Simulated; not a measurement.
# FeCo in Cmmm, not its usual structure: parallel and opposed starts, part 2 of 2

Wanted: the moments of FeCo in Cmmm, not its usual structure and the energy of each order that was tried.

Plane-wave spin-polarised DFT; first run at PBEsol; each input names its own settings.

So far, largest site moment (μB): step 2 (start 1: ferro ++) 2.59; step 4 (order 3, typed as antiferro q=(1/2,1/2,0) +−+−) 2.27; step 5 (run 4 (antiferro q=(1/2,1/2,0) +−−+)) 2.59.

In doubt: warnings of the run leave room for a lower electronic state (steps 6, 7), so energies may not be the lowest and differences between runs may mislead.

## Step 6: Run 5 (antiferro q=(0,0,1/2) +−+−)

Level of this step: PBEsol; plane-wave spin-polarised DFT, collinear, default PAW files, self-consistent single point.

This order needs a doubled cell of 4 atoms.

This run holds the same structure in another cell (a 4.914 → 2.457 Å, b 2.833 → 2.457 Å, c 3.995 → 7.989 Å, γ 54.8 → 109.6°).

The input, input.yaml:

```yaml
crystal:
  lattice:
    - [1.41672541, -2.00724855, 0.0]
    - [1.41672541, 2.00724855, 0.0]
    - [0.0, 0.0, 7.98904046]
  atoms:
    - { symbol: Fe, position: [0.5, 0.5, 0.25], spin: 2.8 }
    - { symbol: Fe, position: [0.5, 0.5, 0.75], spin: -2.8 }
    - { symbol: Co, position: [0.0, 0.0, 0.0], spin: 2.0 }
    - { symbol: Co, position: [0.0, 0.0, 0.5], spin: -2.0 }
magnetization:
  spin_polarized: true
kpoints:
  mp_grid: { grid: [14, 14, 4] }
hamiltonian:
  xc: pbesol
scf:
  occupations: { method: fermi_dirac, width: 0.1 }
checkpoint:
  write: ground.run
  compress: false
  write_wavefunctions: false
  write_every: 100000
```

On the command line:

```console
dft run input.yaml --threads 4 --pin off --max-ram 8192MiB --backend cpu --events-out ev --progress --plain --runs-dir out
```

Numbers of over 12 decimals in the logs are rounded to 6 here.

What it wrote:

```text
[...]
Crystal: 4 atoms, lattice volume = 45.437 Å³
Basis set: ecut = 420 eV, 877 PW (Γ)
Bands: 46, of which v1, the nominal top of the filled ones, is band 33 counted from 1 (32 counted from 0)
Symmetry: 4 space group operations
[...]
k-points: 171 of 784 (time reversal used)
[...]
Starting moments: Σ|m| = 9.6 μB on 4 of 4 sites
[...]
Absolute magnetization: 8.0257 μB (∫|ρ↑−ρ↓|, with the PAW one-centre terms)
[...]
Per-site moments (μB) at R_I (Å): [(2.450612, 1.010091), (-2.450612, 1.010091), (1.436368, 1.010091), (-1.436368, 1.010091)]
Free energy (F): -19083.027886 eV
[...]
Internal energy: -19082.819792 eV  (E = F + TS)
E sigma→0 (E₀):  -19082.923839 eV
Entropy (-TS):   -0.208095 eV (-52.024 meV/atom)
Fermi energy:    18.211923 eV
[...]
[key lines of the parts left out:]
SCF converged after 14 iterations
Magnetization: 0.0000 μB (33.0000 up, 33.0000 down)
```

Run time: 12 s. Hardware: 4 threads of Intel Xeon Platinum 8375C at 2.90GHz (Ice Lake), shared host; peak memory 0.79 GiB; 43 s of CPU time.

The run ends antiferromagnetic, with moments up to 2.45 μB, 152 meV an atom above the first run in free energy.

## Step 7: Run 6 (antiferro q=(0,1/2,1/2) +−+−)

The cell is doubled to 4 atoms to hold this order.

This run holds the same structure in another cell (b 2.457 → 4.914 Å, c 7.989 → 4.690 Å, α 90.0 → 58.4°, β 90.0 → 100.1°).

input.yaml, the sections that differ from step 6:

```yaml
crystal:
  lattice:
    - [1.41672541, -2.00724855, 0.0]
    - [2.83345082, 4.0144971, 0.0]
    - [1.41672541, 2.00724855, 3.99452023]
  atoms:
    - { symbol: Fe, position: [0.5, 0.0, 0.5], spin: 2.8 }
    - { symbol: Fe, position: [0.5, 0.5, 0.5], spin: -2.8 }
    - { symbol: Co, position: [0.0, 0.0, 0.0], spin: 2.0 }
    - { symbol: Co, position: [0.0, 0.5, 0.0], spin: -2.0 }
kpoints:
  mp_grid: { grid: [14, 8, 8] }
# magnetization, hamiltonian, scf, checkpoint: as in step 6
```

What it wrote:

```text
[...]
Crystal: 4 atoms, lattice volume = 45.437 Å³
Basis set: ecut = 420 eV, 867 PW (Γ)
Bands: 46, of which v1, the nominal top of the filled ones, is band 33 counted from 1 (32 counted from 0)
Symmetry: 2 space group operations
[...]
k-points: 452 of 896
[...]
Starting moments: Σ|m| = 9.6 μB on 4 of 4 sites
[...]
Absolute magnetization: 6.9194 μB (∫|ρ↑−ρ↓|, with the PAW one-centre terms)
[...]
Per-site moments (μB) at R_I (Å): [(2.262887, 1.010091), (-2.262887, 1.010091), (1.090956, 1.010091), (-1.090956, 1.010091)]
Free energy (F): -19082.612488 eV
[...]
Internal energy: -19082.355139 eV  (E = F + TS)
E sigma→0 (E₀):  -19082.483814 eV
Entropy (-TS):   -0.257349 eV (-64.337 meV/atom)
Fermi energy:    18.157767 eV
[...]
[key lines of the parts left out:]
SCF converged after 15 iterations
Magnetization: 0.0000 μB (33.0000 up, 33.0000 down)
```

The job ended after 3.6 min (4 threads; peak memory 5.9 GiB).

The run ends antiferromagnetic, with moments up to 2.26 μB, 256 meV an atom above the first run in free energy.

## Step 8: Energies of the orders

Lowest of the starts tried; no proof of the ground state; «order kept» is no where a typed moment turned over or fell under 0.15 μB. Ranking, by row:

| typed order | final state | order kept | energy over the lowest (meV an atom) | energy (meV a magnetic atom) | largest moment (μB) | net moment (μB a cell) | atoms |
| --- | --- | --- | --- | --- | --- | --- | --- |
| ferro ++ | ferromagnetic | yes | 0 | 0 | 2.591 | 4.335 | 2 |
| antiferro q=(1/2,1/2,0) +--+ | ferromagnetic | no | 0.001 | 0.001 | 2.591 | -8.671 | 4 |
| antiferro q=(0,0,1/2) +-+- | antiferromagnetic | yes | 151.7 | 151.7 | 2.451 | 0 | 4 |
| antiferro q=(1/2,1/2,0) +-+- | antiferromagnetic | yes | 236.2 | 236.2 | 2.267 | 0 | 4 |
| antiferro q=(0,1/2,1/2) +-+- | antiferromagnetic | yes | 255.5 | 255.5 | 2.263 | 0 | 4 |

## Step 9: Check by the couplings

Couplings from a run on the lowest state (constrained moments), the nearest shells, then any above a tenth of the largest J:

| pair | distance (Å) | mean J (meV) | range within the shell (meV) |
| --- | --- | --- | --- |
| Co–Fe | 2.45 | 40.9 | 0 |
| Fe–Fe | 2.46 | 30.7 | 0 |
| Co–Co | 2.46 | 30.8 | 0 |
| Co–Fe | 2.83 | -1.88 | 0 |
| Fe–Fe | 2.83 | 1.50 | 0 |
| Co–Co | 2.83 | -2.07 | 0 |
| Fe–Fe | 3.99 | 0.698 | 0 |
| Co–Co | 3.99 | -1.22 | 0 |
| Fe–Fe | 4.91 | -4.70 | 0 |

With E = −Σ J e·e over ordered pairs, summed pair by pair out to 8.03 Å, the orders cost (meV a magnetic atom):

| typed order | self-consistent | from the couplings |
| --- | --- | --- |
| ferro ++ | 0.0 | 0.0 |
| antiferro q=(0,0,1/2) +-+- | 151.7 | 139.6 |
| antiferro q=(1/2,1/2,0) +-+- | 236.2 | 231.8 |
| antiferro q=(0,1/2,1/2) +-+- | 255.5 | 284.5 |

## Step 10: Results

```json
{"lowest state found": "ferromagnetic (typed ferro ++)", "largest site moment in that state": "2.59 μB", "net moment a cell in that state": "4.34 μB", "next state": "antiferromagnetic, 152 meV a magnetic atom higher"}
```

Of the runs that finished, the ferromagnetic state from the start «ferro ++» lies lowest, with moments up to 2.59 μB, 152 meV a magnetic atom below the next, an antiferromagnetic state. 1 of 5 starts lost or turned typed moments, so their energies belong to the state reached, not the one typed. The couplings rank the orders as the self-consistent runs do; the largest miss is 28.9 meV, on an order at 256 meV. Not in the ranking, since the run did not finish: «antiferro q=(1/2,1/2,1/2) +−+−».

To bear in mind: The k meshes of the cells are not all equivalent, which blurs small differences. Only free energies at a smearing of 0.1 eV are compared; with states at the Fermi level the differences shift at zero width. Only 4 distinct end states were reached, which is no proof of the ground state: further patterns and wavevectors are not in the ranking. The cell is a computed entry of a database, at its computed volume; whether it is the phase that this substance takes at low temperature was not checked, so the results belong to this structure alone.

[Logs and program files are shortened in this print: banners, set-up blocks, solver, clock and traceback lines can be left out without a mark of their own.]

[Logs are printed without paths, hosts, clocks, repeated set-up lines and the standing remarks that a program may print on its own settings, such as how far it seeks lower states.]

[Hosts, paths, dates, database ids (printed as entryN), source tags and the programs' standing remarks are cut or masked in the printed files.]

[Where a cell is said to come from a database of computed structures, the database is the Materials Project.]
